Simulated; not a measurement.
# The substitutional impurity Ba_Zn in ZnO (P6_3mc) at charge +1, part 2 of 2

One charge state (+1) of a substitutional impurity in ZnO (P6_3mc), run in a cell of 72 host atoms with 1 Zn taken out and 1 Ba put in.

Plane-wave PAW DFT, r2SCAN; relaxation and single points of a defect supercell at fixed charge in a uniform background.

So far: Starting point; Relaxation, r2SCAN.

### 3. Single point

Level of this step: plane-wave PAW DFT, r2SCAN; single point of a charged defect supercell on the structure relaxed with r2SCAN; PAW set soft_1.

The relaxed structure is kept and the sampling changed to a 2×2×2 shifted mesh. This run also reports how far each state near the gap is spread, and the spin density at the nuclei.

The sampling is now a 2×2×2 shifted mesh.

qp1_M1.point/input.yaml

```yaml
crystal:
  checkpoint: "../qp1_M1.relax.run"
  host: checkpoint
total_charge: 1
basis:
  ecutwfc: 500
  xc_grid: 2
hamiltonian:
  xc: r2scan
  pseudopotentials: { kind: paw, paw: { folder: soft_1 } }
kpoints:
  mp_grid: { grid: [2, 2, 2], shift: [0.5, 0.5, 0.5] }
magnetization:
  spin_polarized: true
  initial_magnetization: 1
  spin_locking: { lock_magnetization: hard }
scf:
  occupations: { method: fermi_dirac, width: 0.01 }
  max_iter: 100
output:
  forces: true
  eigenvalues: true
  charged_corrections:
    epsilon: [5.3, 5.3, 5.34]
    static_epsilon: [10.07, 10.07, 10.93]
    defect_position: [0.444444, 0.555556, 0.500209]
  eigenstates: { localisation: true }
  populations: true
  efg: {}
checkpoint:
  read: "../qp1_M1.relax.run"
  write: "../qp1_M1.point.run"
  compress: false
  write_wavefunctions: false
  write_every: 100000
```

Started as:

```console
$ dft run input.yaml --threads 4 --pin off --max-ram 15073MiB --backend cpu --events-out ev --progress --plain --runs-dir out
```

Numbers of over 12 decimals in the logs are rounded to 6 here.

The program printed:

```text
[...]
crystal.checkpoint: the structure is that of <dir>, a `relax` run, at its step 7: its result, under r2scan at a charge of 1 e; 72 atoms read, 0 with a starting moment; crystal.structure_sha256 for this input is
Ba: output.efg is read without spin–orbit coupling, which moves field gradients at and beside such atoms by some per cent and up to a factor of two; PAW files take it under magnetization.noncollinear and magnetization.spin_orbit
[...]
Crystal: 72 atoms, lattice volume = 850.248 Å³
Basis set: ecut = 500 eV, 21561 PW (Γ), exchange–correlation on 144×144×160 points (8 copies of the dense FFT grid, shifted against one another)
Bands: 395, of which v1, the nominal top of the filled ones, is band 323 counted from 1 (322 counted from 0)
Symmetry: 1 space group operations
[...]
k-points: 4 of 8 (time reversal used)
[...]
Stability of the state it starts from, as read at its close in the collinear treatment: not read, because the mixer in use, unlike msr1, does not test its closes by its own steps (another_mixer); its run was given moments
Starting moments: Σ|m| = 1 μB on 72 of 72 sites; this step starts from the density that it was given
[...]
SCF iter   1: F=—  HF=-142864.351547 eV  |F-HF|=—  |Δ(HF+E_count)|=         —  Δρ=2.03e-3 (↑5.89e-4 ↓2.03e-3)  dr2=3.01e-2  dr2_τ=3.90e-4  dr2_m=1.00e-2  M=1.000 μB ∫|m|=1.211 μB  β_m=1.20  ethr=4.50e-6  ⟨swp⟩=7.4  Hψ=21265  notcnv=0
[...]
spin=Collinear: Kerker preconditioning applied to the charge; magnetization (m = ρ↑ − ρ↓) channel mixes plain (no charge-response kernel on spin).
SCF iter   2: F=—  HF=-142864.354050 eV  |F-HF|=—  |Δ(HF+E_count)|=   2.50e-3  Δρ=7.25e-4 (↑6.86e-4 ↓7.25e-4)  dr2=1.87e-2  dr2_τ=5.58e-5  dr2_m=7.79e-5  M=1.000 μB ∫|m|=1.212 μB  β_m=1.20  ethr=4.50e-6  ⟨swp⟩=2.0  Hψ=6312  notcnv=0  κ⁻¹=1.0e0(r=1)
[...]
SCF iter  17: F=-142864.357851 eV  HF=-142864.357851 eV  |F-HF|=1.16e-10  |Δ(HF+E_count)|=   2.57e-8  Δρ=1.03e-6 (↑1.03e-6 ↓9.94e-7)  dr2=3.05e-8  dr2_τ=9.94e-11  dr2_m=2.32e-10  M=1.000 μB ∫|m|=1.213 μB  ethr=1.03e-11  ⟨swp⟩=3.0  Hψ=6415  notcnv=0
SCF 1 converged in 17 iterations: F = -142864.357851 eV  dr2 = 3.05e-8
[...]
this state was not tested for a lower state beside it, because the mixer in use, unlike msr1, does not test its closes by its own steps (another_mixer; see scf.mixing.algorithm and scf.lower_state_search)
SCF converged after 17 iterations
Magnetization: 1.0000 μB (323.0000 up, 322.0000 down)
Absolute magnetization: 1.2189 μB (∫|ρ↑−ρ↓|, with the PAW one-centre terms)
[...]
Per-site moments (μB) at R_I (Å): [(0.00866115, 0.806122), (0.00770148, 0.806784), (0.019470, 0.811679), [... 69 left out ...]
Free energy (F): -142864.357851 eV
[...]
Internal energy: -142864.351187 eV  (E = F + TS)
E sigma→0 (E₀):  -142864.354519 eV
Entropy (-TS):   -0.006664 eV (-0.093 meV/atom)
Fermi energy:    7.107453 (↑ 8.230284, ↓ 7.088089) eV
[...]
--- Forces (eV/Å), atoms counted from 1 ---
  atom   1  Zn     0.03010449     0.02135866     0.01748385
  atom   2  Zn    -0.00084608     0.01967049     0.01156794
  [... 3 atoms left out ...]
  atom   6  Zn     0.01772361     0.02506916    -0.01332668
  [... 4 atoms left out ...]
  atom  11  O      0.01035786    -0.03140316     0.00472885
  [... 2 atoms left out ...]
  atom  14  Zn     0.01175412    -0.02243354    -0.02498916
  [... 15 atoms left out ...]
  atom  30  Zn     0.02454461     0.01214177    -0.01841668
  [... 4 atoms left out ...]
  atom  35  O     -0.00255615     0.01500669    -0.01812209
  atom  36  O     -0.01785172     0.01846253    -0.00243283
  [... 1 atom left out ...]
  atom  38  Ba    -0.01208681     0.03292254    -0.03898621
  [... 1 atom left out ...]
  atom  40  O     -0.02539327    -0.00356875     0.04285318
  [... 2 atoms left out ...]
  atom  43  O      0.04902362    -0.02265691    -0.00570836
  [... 26 atoms left out ...]
  atom  70  Zn    -0.03074257    -0.02340451    -0.00330381
  [... 2 atoms left out ...]
  max |Σ_I F_I| component: 7.08e-3 eV/Å
--- PAW observables at the nuclei: V_zz in 10²¹ V/m², potentials from the cell's mean, atoms counted from 1 ---
  [... 10 lines on atoms farther from the defect left out ...]
  atom   6  Zn V_zz =    -2.287023   η = 0.5946   by run symmetry: allowed
            electrostatic potential = -3946.162407 V   contact ρ = 169866.936648 e/Å³   contact ρ_s (e/Å³): all electrons -0.142361, valence -0.131052
  [... 8 lines on atoms farther from the defect left out ...]
  atom  11  O  V_zz =    -7.402789   η = 0.0370   by run symmetry: allowed
[...]
atom  14  Zn V_zz =    -2.360144   η = 0.3671   by run symmetry: allowed
[...]
atom  30  Zn V_zz =    -2.386703   η = 0.3315   by run symmetry: allowed
[...]
atom  35  O  V_zz =    -7.481575   η = 0.0653   by run symmetry: allowed
[...]
atom  36  O  V_zz =    -1.865729   η = 0.1316   by run symmetry: allowed
[...]
atom  38  Ba V_zz =    -7.154488   η = 0.1836   by run symmetry: allowed
[...]
atom  40  O  V_zz =    -7.540080   η = 0.0093   by run symmetry: allowed
[...]
atom  43  O  V_zz =    -7.386198   η = 0.0397   by run symmetry: allowed
[...]
atom  70  Zn V_zz =    -2.300992   η = 0.5618   by run symmetry: allowed
[...]
F Makov-Payne    = n/a  (the rows are of the electrons' constant alone; dft place-levels tells what screens the charge)
[...]
--- Band table (eV; the first three rows and the last of 8) ---
[...]
[... further k-points left out ...]
--- Löwdin populations: 72 sites ---
  site symbol       q [e]    m [muB]
     0     Zn     10.5062     0.0044
     1     Zn     10.5062     0.0040
  [... 3 atoms left out ...]
     5     Zn     10.5082     0.0044
  [... 4 atoms left out ...]
    10      O      7.3225     0.0327
  [... 2 atoms left out ...]
    13     Zn     10.5064     0.0054
  [... 15 atoms left out ...]
    29     Zn     10.5058     0.0058
  [... 4 atoms left out ...]
    34      O      7.3190     0.0407
    35      O      7.2809     0.0398
  [... 1 atom left out ...]
    37     Ba      8.2154     0.0008
  [... 1 atom left out ...]
    39      O      7.3278     0.0132
  [... 2 atoms left out ...]
    42      O      7.3219     0.0337
  [... 26 atoms left out ...]
    69     Zn     10.5080     0.0045
  [... 2 atoms left out ...]
  spilling = 0.009453 (of n_electrons = 645.000000)
```

It took 8.4 min on 4 threads of Arm Neoverse V2, shared host; peak memory 8.2 GiB; 32 min of CPU time.

Under r2SCAN at a 2×2×2 shifted mesh the largest force component on this structure is 0.05 eV/Å.

From eigenstates.tsv, first k-point; energies on the run's zero. The participation number counts the atoms that a state is spread over, of 72; bands count from 0.

```
spin  band  energy (eV)  occupation  participation  largest share on  share
down   317        6.824        1.00           50.1               O39   0.05
down   318        6.856        1.00           47.6               O43   0.06
down   319        6.912        1.00           32.0               O11   0.09
down   320        6.963        1.00           35.5               O35   0.09
down   321        7.013        1.00           30.2               O43   0.09
down   322        7.084        0.61           43.0               O35   0.06
down   323        9.941        0.00           69.3               O24   0.02
down   324       10.758        0.00           57.8              Zn29   0.03
down   325       10.895        0.00           58.1              Zn13   0.03
down   326       11.100        0.00           67.4               O20   0.02
down   327       11.693        0.00           57.5               O32   0.03
  up   317        6.783        1.00           50.1               O39   0.05
  up   318        6.813        1.00           47.6               O43   0.06
  up   319        6.859        1.00           29.9               O11   0.09
  up   320        6.910        1.00           39.3               O35   0.08
  up   321        6.966        1.00           37.9               O43   0.07
  up   322        7.027        1.00           53.7               O27   0.04
  up   323        9.921        0.00           69.4               O24   0.02
  up   324       10.739        0.00           57.8              Zn29   0.03
  up   325       10.876        0.00           58.1              Zn13   0.03
  up   326       11.082        0.00           67.5               O20   0.02
  up   327       11.674        0.00           57.5               O32   0.03
```

Valence electrons by atom (Löwdin), nearest atoms first, with the excess over far atoms of the same element, which can also hold differences between inequivalent host sites (the log counts sites from 0):

```
atom  distance from the centre (Å)  electrons  excess
Ba38                          0.12      8.215       -
 O11                          2.37      7.322   0.020
 O43                          2.37      7.322   0.019
 O35                          2.39      7.319   0.017
 O40                          2.60      7.328   0.025
 O36                          3.19      7.281  -0.022
 Zn6                          3.29     10.508   0.000
Zn70                          3.29     10.508   0.000
```

The atoms' spheres hold 1.04 of the 1 μB, none over 0.04 μB.

Isotropic hyperfine couplings from the contact spin densities (Fermi contact term with core polarisation, no dipolar part), the largest:

```
atom  isotope  distance from the centre (Å)  contact spin density (e/Å³)  A (MHz)
Zn33     67Zn                          3.34                       -0.197     -8.2
Zn25     67Zn                          5.59                       -0.192     -8.0
Zn57     67Zn                          5.59                       -0.189     -7.9
Zn41     67Zn                          3.34                       -0.187     -7.8
 Zn9     67Zn                          3.34                       -0.186     -7.7
Zn30     67Zn                          3.30                       -0.180     -7.5
Zn46     67Zn                          3.30                       -0.177     -7.3
Zn62     67Zn                          3.30                       -0.176     -7.3
Zn49     67Zn                          5.59                       -0.175     -7.3
Zn54     67Zn                          5.60                       -0.173     -7.2
```

From the caveats of place-levels on the r2SCAN run of this state at a 2×2×2 shifted mesh, each cut to its opening words:

- charge +1 (1 μB): it parts from the run at its places by a charge that spreads by about 3.2 Å along one vector (1.5 Å or more is wide), by its potential at epsilon [5.3, 5.3, [...]
- charge +1 (1 μB): a band-filling correction moves a carrier to the host's band edge, which changes its energy by -0.170 eV
- charge +1 (1 μB): its displacements don't fall off away from the defect: farther atoms stand 0.047 Å off the host's places
- charge +1 (1 μB): its moments are held at its close (magnetization.spin_locking), by a field of 0.019 eV a Bohr magneton, and its energy and levels are of the state that this [...]
- charge +1 (1 μB): flagged: stability check not made

### 4. Outcome

* charge: +1
* total moment: 1.00 μB, locked in the input
* energy gained in the first finished relaxation of this state as set up: 7.35 eV, from the randomly displaced start
* largest displacement from the ideal sites: 0.62 Å
* neighbours of Ba38: O 2.42, O 2.42, O 2.42, O 2.48, Zn 3.29, Zn 3.29, Zn 3.29, Zn 3.29, Zn 3.30, Zn 3.30, Zn 3.30, Zn 3.31, Zn 3.31, O 3.31 Å
* move of Ba38 off its site: 0.12 Å
* states at the filling edge: filled in part

At charge +1 the cell relaxes by 7.35 eV from its start (a figure that depends in part on that start) in its first finished relaxation; after the last one (r2SCAN) atoms stand up to 0.62 Å from the ideal sites. place-levels (r2SCAN) holds charge +1 at 1 μB, and puts (+1/0) at 0.00 eV (with band filling) above the valence top, with a gap of 1.23 eV. The energy fell by 7.350 eV from the randomly displaced start; against the sites as typed, O40 ends farthest off, by 0.62 Å, once the mean shift is taken out. Against a neutral run at the same places, place-levels reads the difference in charge as wide (3.21 Å where it is widest against the cell, wide from 1.46 Å); the carrier so read can be that of either run. Under r2SCAN at a 2×2×2 shifted mesh, some levels at the filling edge are filled in part, under a smearing of 0.01 eV. Under r2SCAN at a 2×2×2 shifted mesh, the place-levels run that reads this state adds a band-filling term of -0.17 eV, which it does where it finds carriers beyond a band edge of the host. Under r2SCAN the spin or a carrier reads as spread out; as far as it is, those hyperfine couplings shrink as the cell grows and aren't those of a centre alone. Keep in mind: r2SCAN makes the gap too small and tends to spread out bound carriers; spin–orbit coupling, which can matter with heavy atoms, is left out.

[Logs are printed without paths, hosts, clocks, repeated set-up lines and the standing remarks that a program may print on its own settings, such as how far it seeks lower states.]

[Hosts, paths, dates, database ids (printed as entryN), source tags and the programs' standing remarks are cut or masked in the printed files.]

[A defect's name tells the site on which it was built; relaxed atoms can leave that site.]

[For some hosts the program warned that the k-mesh of the response run may be too coarse for force constants and the static dielectric constant; such warnings are not shown here.]
